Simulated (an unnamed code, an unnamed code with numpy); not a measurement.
# MgS: band edges against volume, part 3 of 3

How do the gap and the masses of MgS follow its volume? The cell was relaxed beforehand at this level; its volume lies 0.1 % under that of the starting entry.

unnamed code; DFT r2SCAN, scalar-relativistic, plane waves, PAW; PAW set soft_1.

So far, gap on the ground-state mesh (eV): step 2 (tighter thresholds) 4.14; step 10 (band edges, V/V0 = 0.96) 4.29; step 12 (band edges, V/V0 = 1.04) 3.93; step 14 (band edges, V/V0 = 0.94) 4.27; step 16 (band edges, V/V0 = 1.06) 3.84.

### Step 18. Band edges, V/V0 = 0.91

input.yaml reads:

```yaml
crystal:
  lattice:
    - [0.0, 2.7444417148, 2.7444417148]
    - [2.7444417148, 0.0, 2.7444417148]
    - [2.7444417148, 2.7444417148, 0.0]
  atoms:
    - { symbol: Mg, position: [0.0, 0.0, 0.0] }
    - { symbol: S, position: [0.25, 0.25, 0.25] }
kpoints:
  mp_grid: { grid: [6, 6, 6] }
hamiltonian:
  xc: r2scan
  pseudopotentials: { kind: paw, paw: { folder: soft_1 } }
scf:
  occupations: { method: gaussian, width: 0.01 }
  n_extra_bands: 8
output:
  eigenvalues: true
  eigenstates:
    kpoints:
      - [0.0, 0.0, 0.0]
      - [0.0, 0.003494332, 0.003494332]
      - [0.003494332, 0.0, 0.003494332]
      - [0.003494332, 0.003494332, 0.0]
      - [0.002470866, 0.002470866, 0.004941731]
      - [-0.002470866, 0.002470866, 0.0]
      - [0.002470866, 0.004941731, 0.002470866]
      - [-0.002470866, 0.0, 0.002470866]
      [... 151 more points cut here ...]
checkpoint:
  read: start.run
  write: ck
  compress: false
  write_wavefunctions: false
  write_every: 100000
```

On the command line:

```sh
$ dft run input.yaml --threads 4 --pin off --max-ram 9216MiB --backend cpu --events-out ev --progress --plain --runs-dir out
```

Numbers of over 12 decimals in the logs are rounded to 6 here.

Output:

```text
[...]
Crystal: 2 atoms, lattice volume = 41.342 Å³
Basis set: ecut = 500 eV, 1067 PW (Γ), exchange–correlation on 120×120×120 points (64 copies of the dense FFT grid, shifted against one another)
Bands: 16, of which v1, the nominal top of the filled ones, is band 8 counted from 1 (7 counted from 0)
Symmetry: 24 space group operations
[...]
k-points: 16 of 216 (time reversal used)
[...]
--- Band table (eV; the first three rows and the last of 16) ---
  k-point 0: bands = [... 4 lower, -8.4492, 3.6254, 3.6254, 3.6254, 8.2863, 12.4351, 12.4351, 12.4351, ... 4 higher]
  k-point 1: bands = [... 4 lower, -8.2620, 2.4950, 3.5272, 3.5272, 9.2847, 12.2754, 12.7063, 12.7063, ... 4 higher]
  k-point 2: bands = [... 4 lower, -7.8380, 0.8550, 3.3487, 3.3487, 9.8469, 12.2825, 12.2825, 12.9713, ... 4 higher]
  k-point 15: bands = [... 4 lower, -7.3038, 0.8866, 1.8696, 2.2055, 9.0729, 11.3409, 14.1365, 14.3221, ... 4 higher]
[key lines of the parts left out:]
SCF converged after 2 iterations
Free energy (F): -2835.426653 eV
Fermi energy:    5.744064 eV
```

It took 2.9 s on 4 threads of Arm Neoverse V2, shared host; peak memory 0.38 GiB; 11 s of CPU time.

Principal masses from central differences at 0.008 and 0.03 1/Å; none where several bands meet, where no mass tensor could be fitted or where the gap at the point is too small for a parabola. Band extrema:

| band | point | k1 | k2 | k3 | valleys in the zone | degeneracy | E - E_VBM (eV) | direct gap there (eV) | m1 (m_e) | m2 (m_e) | m3 (m_e) | DOS mass of one valley (m_e) | conductivity mass (m_e) | non-parabolicity (1/eV) |
| --- | --- | --- | --- | --- | --- | --- | --- | --- | --- | --- | --- | --- | --- | --- |
| conduction | Γ | 0 | 0 | 0 | 1 | 1 | 4.661 | 4.661 | 0.281 | 0.281 | 0.281 | 0.281 | 0.281 | - |
| conduction | X | 0 | 0.5 | 0.5 | 3 | 1 | 4.237 | 5.397 | 0.372 | 0.372 | 0.559 | 0.426 | 0.419 | - |
| valence | Γ | 0 | 0 | 0 | 1 | 3 | 0 | 4.661 | - | - | - | - | - | - |

The gap is 4.237 eV, +97 meV against the first member of the series.

### Step 19. Cell, V/V0 = 0.88

The cell differs from the one that the last finished run ended in (a 3.881 → 3.838 Å, b 3.881 → 3.838 Å, c 3.881 → 3.838 Å).

input.yaml, the sections that differ from step 18:

```yaml
crystal:
  lattice:
    - [0.0, 2.7139453937, 2.7139453937]
    - [2.7139453937, 0.0, 2.7139453937]
    - [2.7139453937, 2.7139453937, 0.0]
  atoms:
    - { symbol: Mg, position: [0.0, 0.0, 0.0] }
    - { symbol: S, position: [0.25, 0.25, 0.25] }
scf:
  occupations: { method: gaussian, width: 0.02 }
output:
  forces: true
  stress: true
  eigenvalues: true
# kpoints, hamiltonian: as in step 18
# checkpoint: removed
```

Output:

```text
[...]
Crystal: 2 atoms, lattice volume = 39.979 Å³
Basis set: ecut = 500 eV, 965 PW (Γ), exchange–correlation on 120×120×120 points (64 copies of the dense FFT grid, shifted against one another)
Bands: 12, of which v1, the nominal top of the filled ones, is band 8 counted from 1 (7 counted from 0)
Symmetry: 24 space group operations
[...]
--- Band table (eV; the first three rows and the last of 16) ---
  k-point 0: bands = [... 4 lower, -8.2703, 3.9373, 3.9373, 3.9373, 8.7927, 12.8274, 12.8274, 12.8274]
  k-point 1: bands = [... 4 lower, -8.0712, 2.7728, 3.8359, 3.8359, 9.7933, 12.6969, 13.1033, 13.1033]
  k-point 2: bands = [... 4 lower, -7.6174, 1.0703, 3.6522, 3.6522, 10.2973, 12.6446, 12.6446, 13.4674]
  k-point 15: bands = [... 4 lower, -7.0415, 1.1045, 2.1104, 2.4566, 9.3866, 11.7249, 14.5916, 14.8326]
[key lines of the parts left out:]
SCF converged after 7 iterations
Free energy (F): -2835.356006 eV
Fermi energy:    6.037259 eV
P = ⅓ Tr σ = 9.8753 GPa (98.753 kbar)
```

Elapsed: 0.72 s, on 4 threads; peak memory 0.38 GiB; 2.3 s of CPU time.

The pressure is 9.88 GPa.

The run ends at a pressure of 9.88 GPa.

### Step 20. Band edges, V/V0 = 0.88

input.yaml, the sections that differ from step 19:

```yaml
scf:
  occupations: { method: gaussian, width: 0.01 }
  n_extra_bands: 8
output:
  eigenvalues: true
  eigenstates:
    kpoints:
      - [0.0, 0.0, 0.0]
      - [0.0, 0.003455503, 0.003455503]
      - [0.003455503, 0.0, 0.003455503]
      - [0.003455503, 0.003455503, 0.0]
      - [0.002443409, 0.002443409, 0.004886819]
      - [-0.002443409, 0.002443409, 0.0]
      - [0.002443409, 0.004886819, 0.002443409]
      - [-0.002443409, 0.0, 0.002443409]
      [... 151 more points cut here ...]
checkpoint:
  read: start.run
  write: ck
  compress: false
  write_wavefunctions: false
  write_every: 100000
# crystal, kpoints, hamiltonian: as in step 19
```

Output:

```text
[...]
Crystal: 2 atoms, lattice volume = 39.979 Å³
Basis set: ecut = 500 eV, 965 PW (Γ), exchange–correlation on 120×120×120 points (64 copies of the dense FFT grid, shifted against one another)
Bands: 16, of which v1, the nominal top of the filled ones, is band 8 counted from 1 (7 counted from 0)
Symmetry: 24 space group operations
[...]
k-points: 16 of 216 (time reversal used)
[...]
--- Band table (eV; the first three rows and the last of 16) ---
  k-point 0: bands = [... 4 lower, -8.2703, 3.9373, 3.9373, 3.9373, 8.7927, 12.8274, 12.8274, 12.8274, ... 4 higher]
  k-point 1: bands = [... 4 lower, -8.0713, 2.7728, 3.8359, 3.8359, 9.7933, 12.6969, 13.1033, 13.1033, ... 4 higher]
  k-point 2: bands = [... 4 lower, -7.6174, 1.0703, 3.6522, 3.6522, 10.2973, 12.6446, 12.6446, 13.4674, ... 4 higher]
  k-point 15: bands = [... 4 lower, -7.0415, 1.1045, 2.1104, 2.4565, 9.3866, 11.7249, 14.5915, 14.8326, ... 4 higher]
[key lines of the parts left out:]
SCF converged after 2 iterations
Free energy (F): -2835.356006 eV
Fermi energy:    6.037249 eV
```

Elapsed: 2.8 s, on 4 threads; peak memory 0.38 GiB.

Principal masses from central differences at 0.008 and 0.03 1/Å; none where several bands meet, where no mass tensor could be fitted or where the gap at the point is too small for a parabola. Band extrema:

| band | point | k1 | k2 | k3 | valleys in the zone | degeneracy | E - E_VBM (eV) | direct gap there (eV) | m1 (m_e) | m2 (m_e) | m3 (m_e) | DOS mass of one valley (m_e) | conductivity mass (m_e) | non-parabolicity (1/eV) |
| --- | --- | --- | --- | --- | --- | --- | --- | --- | --- | --- | --- | --- | --- | --- |
| conduction | Γ | 0 | 0 | 0 | 1 | 1 | 4.856 | 4.856 | 0.284 | 0.284 | 0.284 | 0.284 | 0.284 | - |
| conduction | X | 0 | 0.5 | 0.5 | 3 | 1 | 4.2 | 5.403 | 0.371 | 0.371 | 0.557 | 0.425 | 0.417 | - |
| valence | Γ | 0 | 0 | 0 | 1 | 3 | 0 | 4.856 | - | - | - | - | - | - |

The gap is 4.200 eV, +60 meV against the first member of the series.

### Step 21. The series

This step: DFT r2SCAN, scalar-relativistic, plane waves, PAW; PAW set soft_1 (unnamed code with numpy post-processing).

Volume imposed; symmetry fixes shape and sites; hole masses are thermal values and scatter by a few per cent. Series, by row:

| V/V0 | strain of the first free axis | strain of the second free axis | pressure (GPa) | volume (Å³/atom) | gap (eV) | VBM | CBM | electron conductivity mass (m_e) | hole conductivity mass (m_e) |
| --- | --- | --- | --- | --- | --- | --- | --- | --- | --- |
| 0.88 | - | - | 9.88 | 19.99 | 4.2 | Γ | X | 0.417 | 1.31 |
| 0.91 | - | - | 6.81 | 20.67 | 4.237 | Γ | X | 0.419 | 1.35 |
| 0.94 | - | - | 4.19 | 21.35 | 4.269 | Γ | X | 0.424 | 1.39 |
| 0.96 | - | - | 2.64 | 21.81 | 4.287 | Γ | X | 0.428 | 1.41 |
| 0.98 | - | - | 1.25 | 22.26 | 4.248 | Γ | Γ | 0.275 | 1.44 |
| 1 | - | - | -0.01 | 22.71 | 4.14 | Γ | Γ | 0.274 | 1.49 |
| 1.02 | - | - | -1.14 | 23.17 | 4.036 | Γ | Γ | 0.272 | 1.52 |
| 1.04 | - | - | -2.17 | 23.62 | 3.935 | Γ | Γ | 0.271 | 1.54 |
| 1.06 | - | - | -3.11 | 24.08 | 3.838 | Γ | Γ | 0.27 | 1.57 |

### Step 22. Outcome

| Item | Value |
| --- | --- |
| V/V0 = 0.88 | gap 4.200 eV, electron conductivity mass 0.417 mₑ, pressure 9.9 GPa |
| V/V0 = 0.91 | gap 4.237 eV, electron conductivity mass 0.419 mₑ, pressure 6.8 GPa |
| V/V0 = 0.94 | gap 4.269 eV, electron conductivity mass 0.424 mₑ, pressure 4.2 GPa |
| V/V0 = 0.96 | gap 4.287 eV, electron conductivity mass 0.428 mₑ, pressure 2.6 GPa |
| V/V0 = 0.98 | gap 4.248 eV, electron conductivity mass 0.275 mₑ, pressure 1.2 GPa |
| V/V0 = 1 | gap 4.140 eV, electron conductivity mass 0.274 mₑ, pressure 0.0 GPa |
| V/V0 = 1.02 | gap 4.036 eV, electron conductivity mass 0.272 mₑ, pressure -1.1 GPa |
| V/V0 = 1.04 | gap 3.935 eV, electron conductivity mass 0.271 mₑ, pressure -2.2 GPa |
| V/V0 = 1.06 | gap 3.838 eV, electron conductivity mass 0.27 mₑ, pressure -3.1 GPa |

In words: A parabola through the 5 volumes nearest rest with the conduction minimum at Γ gives dE_g/dlnV = -5.32 eV at V/V0 = 1, and the pressures give a bulk modulus of 60 GPa there, so the gap moves by 89 meV/GPa. The structure type is kept, and no dislocations or phase changes relieve the strain. Masses in the series are curvatures where the edge is a single band and thermal averages where it is degenerate or crowded, so they are not all alike in kind. Semilocal functionals usually give gaps that are too small, and light masses that are too light along with them. Without spin–orbit coupling the valence top is threefold; the coupling would split off one band and change the heavy-hole masses. The PAW files were made for PBE, whichever functional acts on the valence electrons.

[Launcher and loader lines and one remark on files are left out of these logs.]

[Logs are printed without paths, hosts, clocks, repeated set-up lines and the standing remarks that a program may print on its own settings, such as how far it seeks lower states.]

[Hosts, paths, dates, database ids (printed as entryN), source tags and the programs' standing remarks are cut or masked in the printed files.]
